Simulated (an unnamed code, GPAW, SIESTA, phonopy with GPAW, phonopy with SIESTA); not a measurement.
# NaCl (Pm-3m): zone-centre modes from displaced atoms

Wanted: relaxed cell and Γ modes of NaCl (Pm-3m), from more than one program.

Calculated with the unnamed code; DFT LDA, scalar-relativistic, plane waves, PAW (first level).

## Step 1: Set-up

Symmetry: Pm-3m, No. 221, cubic system. Conventional cell: a = 3.502 Å, b = 3.502 Å, c = 3.502 Å, α = 90.00°, β = 90.00°, γ = 90.00°. Na has 8 Cl at 3.03 Å nearest. Nearest to Cl lie 8 Na at 3.03 Å. Farther neighbours and most contacts between anions are not listed.

Structure file:

```cif
data_structure
_symmetry_space_group_name_H-M 'Pm-3m'
_symmetry_Int_Tables_number 221
_cell_length_a 3.5022
_cell_length_b 3.5022
_cell_length_c 3.5022
_cell_angle_alpha 90.000
_cell_angle_beta 90.000
_cell_angle_gamma 90.000
_cell_volume 42.96
loop_
_atom_site_label
_atom_site_type_symbol
_atom_site_symmetry_multiplicity
_atom_site_Wyckoff_symbol
_atom_site_fract_x
_atom_site_fract_y
_atom_site_fract_z
_atom_site_occupancy
Na1 Na 1 a 0.00000 0.00000 0.00000 1
Cl1 Cl 1 b 0.50000 0.50000 0.50000 1
```

## Step 2: A first look

A cheap run with smearing and empty bands tells whether the crystal has a gap, which sets the smearing width and the k meshes later on.

Input file input.yaml:

```yaml
crystal:
  lattice:
    - [3.50219, 0.0, 0.0]
    - [0.0, 3.50219, 0.0]
    - [0.0, 0.0, 3.50219]
  atoms:
    - { symbol: Na, position: [0.0, 0.0, 0.0] }
    - { symbol: Cl, position: [0.5, 0.5, 0.5] }
kpoints:
  mp_grid: { grid: [6, 6, 6] }
hamiltonian:
  xc: lda
scf:
  occupations: { method: gaussian, width: 0.1 }
output:
  forces: true
  stress: true
  eigenvalues: true
```

The run is started by

```
dft run input.yaml --threads 2 --pin off --max-ram 5120MiB --backend cpu --events-out ev --progress --plain --runs-dir out
```

Numbers of over 12 decimals in the logs are rounded to 6 here.

The log of the run:

```text
Engine: dft, aarch64-unknown-linux-gnu
Pseudopotentials: kind: paw
Pseudopotential: Na, paw, valence charge 9, recommended cutoff 420 eV (normal), Na.paw
Pseudopotential: Cl, paw, valence charge 7, recommended cutoff 420 eV (normal), Cl.paw
Functional definition: SPW92
  exchange = slater_x
  correlation = pw_c
Crystal: 2 atoms, lattice volume = 42.956 Å³
Basis set: ecut = 420 eV, 847 PW (Γ)
Bands: 12, of which v1, the nominal top of the filled ones, is band 8 counted from 1 (7 counted from 0)
Symmetry: 48 space group operations
Space group: Pm-3m (ITA 221), of the structure as read, at distance tolerance 3.5e-5 Å
k-points: 20 of 216
Non-local potential: Na, projectors of the file, l = 0: 3, l = 1: 2, l = 2: 1
Non-local potential: Cl, projectors of the file, l = 0: 2, l = 1: 2, l = 2: 2
PAW form: soft (Blöchl's): semilocal exchange-correlation on the pseudo side does not see the compensation charge
[...]
E_ewald      = -966.007972
  E_core_change = 0.331382  (= ΣΔE_core)
  E_smearing   = -0.000000  (= −TS)
  E_closure    = 0.000000  (closes the sum)
  Σ components = -2514.012600   (vs F -2514.012600, Δ=0.00e0)
--- Forces (eV/Å), atoms counted from 1 ---
  atom   1  Na    -0.00000000     0.00000000     0.00000000
  atom   2  Cl     0.00000000    -0.00000000     0.00000000
  max |Σ_I F_I| component: 2.74e-30 eV/Å
--- Stress (GPa, compression-positive) ---
       -3.082631      -0.000000       0.000000
       -0.000000      -3.082631       0.000000
        0.000000       0.000000      -3.082631
  P = ⅓ Tr σ = -3.0826 GPa (-30.826 kbar)
--- Band table (eV; the first three rows and the last of 20) ---
  k-point 0: bands = [... 4 lower, -11.2316, 1.5970, 1.5970, 1.5970, 5.7060, 10.3302, 10.3302, 17.3976]
  k-point 1: bands = [... 4 lower, -11.1447, 0.7627, 1.6553, 1.6553, 6.4549, 10.6329, 10.8622, 15.5740]
  k-point 2: bands = [... 4 lower, -10.9607, -0.4462, 1.7768, 1.7768, 7.7373, 11.0288, 11.4850, 14.1196]
  k-point 19: bands = [... 4 lower, -10.3093, 0.2087, 0.2087, 0.2087, 8.8601, 8.8601, 8.8601, 13.4107]
[key lines of the parts left out:]
SCF converged after 7 iterations
Free energy (F): -2514.012600 eV
Fermi energy:    3.907376 eV
```

Run time: 1.1 s. Hardware: 2 threads of Arm Neoverse N1, shared host; peak memory 0.24 GiB; 1.3 s of CPU time.

Worked out from the results:

- pressure: -3.083 GPa
- gap on the k-mesh: 3.600 eV
- volume per atom: 21.48 Å³

A gap of 3.6 eV opens on this mesh, so the crystal is taken as an insulator; the start stands at -3.1 GPa.

## Step 3: Relaxation

Harmonic phonons need atoms free of forces, and the cell at zero pressure is wanted, so the reference level first brings cell and atoms to rest.

input.yaml, the sections that differ from step 2:

```yaml
scf:
  occupations: { method: gaussian, width: 0.02 }
output:
  forces: true
  stress: true
  eigenvalues: true
  write_density: true
  write_potential: true
  elf: true
  volumetric_format: npy
relax:
  adjacent_minimum: "off"
  f_tol: 0.005
  max_steps: 80
  cell: { stress_tol: 0.05 }
# crystal, kpoints, hamiltonian: as in step 2
```

The log of the run:

```text
[...]
Crystal: 2 atoms, lattice volume = 42.956 Å³
Basis set: ecut = 420 eV, 847 PW (Γ)
Bands: 12, of which v1, the nominal top of the filled ones, is band 8 counted from 1 (7 counted from 0)
Symmetry: 48 space group operations
[...]
k-points: 20 of 216
[...]
SCF iter   1: F=—  HF=-2514.022903 eV  |F-HF|=—  |Δ(HF+E_count)|=         —  Δρ=7.22e-3  dr2=1.66e-2  ethr=1.77e-3  ⟨swp⟩=6.0  Hψ=1399  notcnv=0
[...]
SCF iter   7: F=-2514.012600 eV  HF=-2514.012600 eV  |F-HF|=1.09e-8  |Δ(HF+E_count)|=   7.99e-8  Δρ=4.44e-6  dr2=1.34e-8  ethr=6.25e-10  ⟨swp⟩=8.3  Hψ=1165  notcnv=0
SCF 1 converged in 7 iterations: F = -2514.012600 eV  dr2 = 1.34e-8
[...]
relax step   1: F+E_penalty+E_count = -2514.01259978 eV  Δ(F+E_penalty+E_count) = +0.000e0 eV  max|allowed force component| = 2.087e-30 eV/Å  Δτ_max = 0.0000 Å  P = -3.083 GPa  Ω = 42.956 Å³  (7 SCF iters, dr2 threshold 1.00e-7 eV, accepted)
[...]
relax step   2: F+E_penalty+E_count = -2514.05438485 eV  Δ(F+E_penalty+E_count) = -4.179e-2 eV  max|allowed force component| = 3.073e-30 eV/Å  Δτ_max = 0.0000 Å  P = -1.483 GPa  Ω = 40.097 Å³  energy of the carried Pulay correction = +3.901e-5 eV  (5 SCF iters, dr2 threshold 2.00e-7 eV, accepted)
[...]
relax step   4: F+E_penalty+E_count = -2514.06343906 eV  Δ(F+E_penalty+E_count) = -6.117e-4 eV  max|allowed force component| = 1.643e-30 eV/Å  Δτ_max = 0.0000 Å  P = -0.039 GPa  Ω = 38.275 Å³  energy of the carried Pulay correction = +6.531e-5 eV  (4 SCF iters, dr2 threshold 2.00e-7 eV, accepted)
[...]
relax step   5: F+E_penalty+E_count = -2514.06333672 eV  Δ(F+E_penalty+E_count) = +1.023e-4 eV  max|allowed force component| = 5.916e-30 eV/Å  Δτ_max = 0.0000 Å  P = -0.035 GPa  Ω = 38.275 Å³  stress off target by 3.50e-2 GPa  SCF on the basis re-selected at this cell (its energy is not comparable with the rows above)  (6 SCF iters)
basis re-selected at this cell: Δ(F+E_penalty+E_count) = +1.023e-4 eV, ΔP = +0.004 GPa vs the last step (what re-selecting the basis moved, of the pressure what is left beyond the Pulay correction that the steps carried, after the strain that the cell walked since its last selection, with what the two solves' SCF thresholds leave and, on support functions, any second-order correction that the steps lacked; it is no m [...]
SCF converged after 6 iterations
Free energy (F): -2514.063337 eV
[...]
Internal energy: -2514.063337 eV  (E = F + TS)
E sigma→0 (E₀):  -2514.063337 eV
Fermi energy:    5.208213 eV
[...]
--- Stress (GPa, compression-positive) ---
       -0.034974      -0.000000       0.000000
       -0.000000      -0.034974       0.000000
        0.000000       0.000000      -0.034974
  P = ⅓ Tr σ = -0.0350 GPa (-0.350 kbar)
--- Band table (eV; the first three rows and the last of 20) ---
  k-point 0: bands = [... 4 lower, -10.5742, 2.5946, 2.5946, 2.5946, 7.2088, 11.2687, 11.2687, 18.9669]
  k-point 1: bands = [... 4 lower, -10.4578, 1.6103, 2.6624, 2.6624, 8.0031, 11.5915, 12.0289, 17.1328]
  k-point 2: bands = [... 4 lower, -10.2075, 0.1896, 2.8047, 2.8047, 9.2792, 12.4930, 12.7092, 15.5217]
  k-point 19: bands = [... 4 lower, -9.3405, 0.9247, 0.9247, 0.9247, 9.9283, 9.9283, 9.9283, 15.4176]
--- Relaxed structure (4 steps of the walk, 4 accepted, 1 SCFs on fresh bases) ---
  F+E_penalty+E_count = -2514.06333672 eV   max|allowed force component| = 5.916e-30 eV/Å   (the final SCF, on the basis selected at the relaxed cell)
  cell:  # Å, volume = 38.2754 Å³
    - [3.370079, 0, 0]
    - [0, 3.370079, 0.0]
    - [0, 0.0, 3.370079]
  atoms:
    - { symbol: Na, position: [0, 0, 0] }
    - { symbol: Cl, position: [0.500000, 0.500000, 0.500000] }
```

It took 5.7 s on 2 threads; peak memory 0.26 GiB; 6.6 s of CPU time.

Relaxation path:

| step | energy less that of the first step (eV) | largest force component (eV/Å) | pressure (GPa) | volume (Å³) |
| --- | --- | --- | --- | --- |
| 1 | 0.0000 | 0.0000 | -3.08 | 42.96 |
| 2 | -0.0418 | 0.0000 | -1.48 | 40.10 |
| 3 | -0.0502 | 0.0000 | 0.44 | 37.77 |
| 4 | -0.0508 | 0.0000 | -0.04 | 38.28 |
| 5* | -0.0507 | 0.0000 | -0.03 | 38.28 |

Relaxation steps marked * repeat the geometry before them on a plane-wave basis chosen anew for their cell, so energy and pressure can jump there.

Forces are held to the 48 operations that the run works with; a distortion that breaks them can't arise in this run.

| conventional cell, symmetrised | before | after | change |
| --- | --- | --- | --- |
| a (Å) | 3.502 | 3.370 | -3.8 % |
| b (Å) | 3.502 | 3.370 | -3.8 % |
| c (Å) | 3.502 | 3.370 | -3.8 % |
| volume (Å³/atom) | 21.48 | 19.14 | -10.9 % |

Final coordinates:

```cif
data_structure
_symmetry_space_group_name_H-M 'P 1'
_symmetry_Int_Tables_number 1
_cell_length_a 3.3701
_cell_length_b 3.3701
_cell_length_c 3.3701
_cell_angle_alpha 90.000
_cell_angle_beta 90.000
_cell_angle_gamma 90.000
_cell_volume 38.28
loop_
_atom_site_label
_atom_site_type_symbol
_atom_site_fract_x
_atom_site_fract_y
_atom_site_fract_z
_atom_site_occupancy
Na1 Na 0.00000 0.00000 0.00000 1
Cl2 Cl 0.50000 0.50000 0.50000 1
```

Numbers from this step:

| Property | Result |
| --- | --- |
| pressure | -0.03497 GPa |
| gap on the k-mesh | 4.001 eV |
| volume per atom | 19.14 Å³ |

## Step 4: Relaxation

The search is taken up again from its last cell.

input.yaml, the sections that differ from step 3:

```yaml
crystal:
  lattice:
    - [3.3700787363, 0.0, 0.0]
    - [0.0, 3.3700787363, 0.0]
    - [0.0, 0.0, 3.3700787363]
  atoms:
    - { symbol: Na, position: [0.0, 0.0, 0.0] }
    - { symbol: Cl, position: [0.5, 0.5, 0.5] }
output:
  forces: true
  stress: true
  eigenvalues: true
# kpoints, hamiltonian, scf, relax: as in step 3
```

The log of the run:

```text
[...]
Crystal: 2 atoms, lattice volume = 38.275 Å³
Basis set: ecut = 420 eV, 739 PW (Γ)
Bands: 12, of which v1, the nominal top of the filled ones, is band 8 counted from 1 (7 counted from 0)
Symmetry: 48 space group operations
[...]
k-points: 20 of 216
[...]
SCF iter   1: F=—  HF=-2514.073594 eV  |F-HF|=—  |Δ(HF+E_count)|=         —  Δρ=7.98e-3  dr2=1.79e-2  ethr=1.77e-3  ⟨swp⟩=6.8  Hψ=1413  notcnv=0
[...]
SCF iter   7: F=-2514.063337 eV  HF=-2514.063337 eV  |F-HF|=6.17e-9  |Δ(HF+E_count)|=   4.04e-8  Δρ=3.60e-6  dr2=7.57e-9  ethr=6.25e-10  ⟨swp⟩=4.0  Hψ=697  notcnv=0
SCF 1 converged in 7 iterations: F = -2514.063337 eV  dr2 = 7.57e-9
[...]
relax step   1: F+E_penalty+E_count = -2514.06333672 eV  Δ(F+E_penalty+E_count) = +0.000e0 eV  max|allowed force component| = 2.107e-29 eV/Å  Δτ_max = 0.0000 Å  P = -0.035 GPa  Ω = 38.275 Å³  (7 SCF iters, dr2 threshold 1.00e-7 eV, accepted)
[...]
SCF 2 converged in 4 iterations: F = -2514.063337 eV  dr2 = 1.97e-11
relax step   2: F+E_penalty+E_count = -2514.06333672 eV  Δ(F+E_penalty+E_count) = -4.195e-9 eV  max|allowed force component| = 2.676e-29 eV/Å  Δτ_max = 0.0000 Å  P = -0.035 GPa  Ω = 38.275 Å³  stress off target by 3.50e-2 GPa  SCF on the basis re-selected at this cell (its energy is not comparable with the rows above)  (4 SCF iters)
basis re-selected at this cell: Δ(F+E_penalty+E_count) = -4.195e-9 eV, ΔP = +0.000 GPa vs the last step (what re-selecting the basis moved, of the pressure what is left beyond the Pulay correction that the steps carried, after the strain that the cell walked since its last selection, with what the two solves' SCF thresholds leave and, on support functions, any second-order correction that the steps lacked; it is no m [...]
SCF converged after 4 iterations
Free energy (F): -2514.063337 eV
[...]
Internal energy: -2514.063337 eV  (E = F + TS)
E sigma→0 (E₀):  -2514.063337 eV
Fermi energy:    5.208209 eV
[...]
--- Stress (GPa, compression-positive) ---
       -0.034988       0.000000       0.000000
        0.000000      -0.034988       0.000000
       -0.000000       0.000000      -0.034988
  P = ⅓ Tr σ = -0.0350 GPa (-0.350 kbar)
--- Band table (eV; the first three rows and the last of 20) ---
  k-point 0: bands = [... 4 lower, -10.5742, 2.5946, 2.5946, 2.5946, 7.2088, 11.2687, 11.2687, 18.9669]
  k-point 1: bands = [... 4 lower, -10.4578, 1.6103, 2.6624, 2.6624, 8.0030, 11.5915, 12.0289, 17.1328]
  k-point 2: bands = [... 4 lower, -10.2075, 0.1896, 2.8047, 2.8047, 9.2792, 12.4930, 12.7092, 15.5217]
  k-point 19: bands = [... 4 lower, -9.3405, 0.9247, 0.9247, 0.9247, 9.9283, 9.9283, 9.9283, 15.4176]
--- Relaxed structure (1 steps of the walk, 1 accepted, 1 SCFs on fresh bases) ---
[...]
cell:  # Å, volume = 38.2754 Å³
    - [3.3700787363, 0.0, 0.0]
    - [0.0, 3.3700787363, 0.0]
    - [0.0, 0.0, 3.3700787363]
  atoms:
    - { symbol: Na, position: [0.0, 0.0, 0.0] }
    - { symbol: Cl, position: [0.500000, 0.500000, 0.500000] }
```

Run time: 2.8 s. Hardware: 2 threads; peak memory 0.26 GiB; 2.6 s of CPU time.

Little changed from the start: no atom moved by 0.005 Å and no cell edge by 0.1 %.

Worked out from the results:

```yaml
pressure: -0.03499 GPa
```

## Step 5: Tight relaxation

Linear response wants forces and stress near zero, so the relaxation is tightened. Mesh or smearing change with it, which can move the cell a little.

input.yaml, the sections that differ from step 4:

```yaml
kpoints:
  mp_grid: { grid: [8, 8, 8] }
scf:
  occupations: { method: fixed }
relax:
  adjacent_minimum: "off"
  f_tol: 0.001
  max_steps: 60
  cell: { stress_tol: 0.01 }
# crystal, hamiltonian, output: as in step 4
```

The log of the run:

```text
[...]
Crystal: 2 atoms, lattice volume = 38.275 Å³
Basis set: ecut = 420 eV, 739 PW (Γ)
Bands: 12, of which v1, the nominal top of the filled ones, is band 8 counted from 1 (7 counted from 0)
Symmetry: 48 space group operations
[...]
k-points: 35 of 512
[...]
SCF iter   1: F=—  HF=-2514.074329 eV  |F-HF|=—  |Δ(HF+E_count)|=         —  Δρ=7.82e-3  dr2=1.61e-2  ethr=1.77e-3  ⟨swp⟩=5.1  Hψ=2110  notcnv=0  defer=53
[...]
SCF iter   7: F=-2514.063955 eV  HF=-2514.063955 eV  |F-HF|=1.43e-9  |Δ(HF+E_count)|=   1.08e-7  Δρ=2.71e-6  dr2=2.71e-9  ethr=6.25e-10  ⟨swp⟩=6.0  Hψ=1963  notcnv=0
SCF 1 converged in 7 iterations: F = -2514.063955 eV  dr2 = 2.71e-9
[...]
relax step   1: F+E_penalty+E_count = -2514.06395512 eV  Δ(F+E_penalty+E_count) = +0.000e0 eV  max|allowed force component| = 9.171e-30 eV/Å  Δτ_max = 0.0000 Å  P = -0.045 GPa  Ω = 38.275 Å³  (7 SCF iters, dr2 threshold 1.00e-7 eV, accepted)
[...]
relax step   2: F+E_penalty+E_count = -2514.06396212 eV  Δ(F+E_penalty+E_count) = -7.007e-6 eV  max|allowed force component| = 7.149e-31 eV/Å  Δτ_max = 0.0000 Å  P = -0.011 GPa  Ω = 38.238 Å³  energy of the carried Pulay correction = +5.488e-7 eV  (4 SCF iters, dr2 threshold 4.99e-9 eV, accepted)
[...]
relax step   4: F+E_penalty+E_count = -2514.06396194 eV  Δ(F+E_penalty+E_count) = +7.844e-7 eV  max|allowed force component| = 7.889e-31 eV/Å  Δτ_max = 0.0000 Å  P = +0.000 GPa  Ω = 38.226 Å³  stress off target by 8.09e-5 GPa  SCF on the basis re-selected at this cell (its energy is not comparable with the rows above)  (9 SCF iters)
[...]
SCF converged after 9 iterations
Free energy (F): -2514.063962 eV
[...]
Internal energy: -2514.063962 eV  (E = F + TS)
E sigma→0 (E₀):  -2514.063962 eV
Fermi energy:    3.219880 eV
[...]
--- Stress (GPa, compression-positive) ---
        0.000081      -0.000000      -0.000000
       -0.000000       0.000081       0.000000
       -0.000000       0.000000       0.000081
  P = ⅓ Tr σ = 0.0001 GPa (0.001 kbar)
--- Band table (eV; the first three rows and the last of 35) ---
  k-point 0: bands = [... 4 lower, -10.5673, 2.6058, 2.6058, 2.6058, 7.2268, 11.2794, 11.2794, 18.9834]
  k-point 1: bands = [... 4 lower, -10.4996, 1.9903, 2.6453, 2.6453, 7.7256, 11.4621, 11.7417, 17.6577]
  k-point 2: bands = [... 4 lower, -10.3282, 0.8528, 2.7438, 2.7438, 8.6574, 11.9936, 12.5912, 16.2411]
  k-point 34: bands = [... 4 lower, -9.3298, 0.9326, 0.9326, 0.9326, 9.9408, 9.9408, 9.9408, 15.4414]
--- Relaxed structure (3 steps of the walk, 3 accepted, 1 SCFs on fresh bases) ---
[...]
cell:  # Å, volume = 38.2261 Å³
    - [3.368631, 0, 0]
    - [0, 3.368631, 0.0]
    - [0.0, 0.0, 3.368631]
  atoms:
    - { symbol: Na, position: [0, 0, 0] }
    - { symbol: Cl, position: [0.500000, 0.500000, 0.500000] }
```

The job ended after 5.3 s (2 threads; peak memory 0.26 GiB; 6.8 s of CPU time).

Little changed from the start: no atom moved by 0.005 Å and no cell edge by 0.1 %.

Numbers from this step:

```
pressure          : 8.09e-5 GPa
gap on the k-mesh : 4.007 eV
volume per atom   : 19.11 Å³
```

The pressure is down to 8.1e-5 GPa, small enough for phonons.

(Part 1 of 3 ends here.)

[Host names and launcher messages were left out of these logs when they were recorded.]

[Logs are printed without paths, hosts, clocks, repeated set-up lines and the standing remarks that a program may print on its own settings, such as how far it seeks lower states.]

[Hosts, paths, dates, database ids (printed as entryN), source tags and the programs' standing remarks are cut or masked in the printed files.]
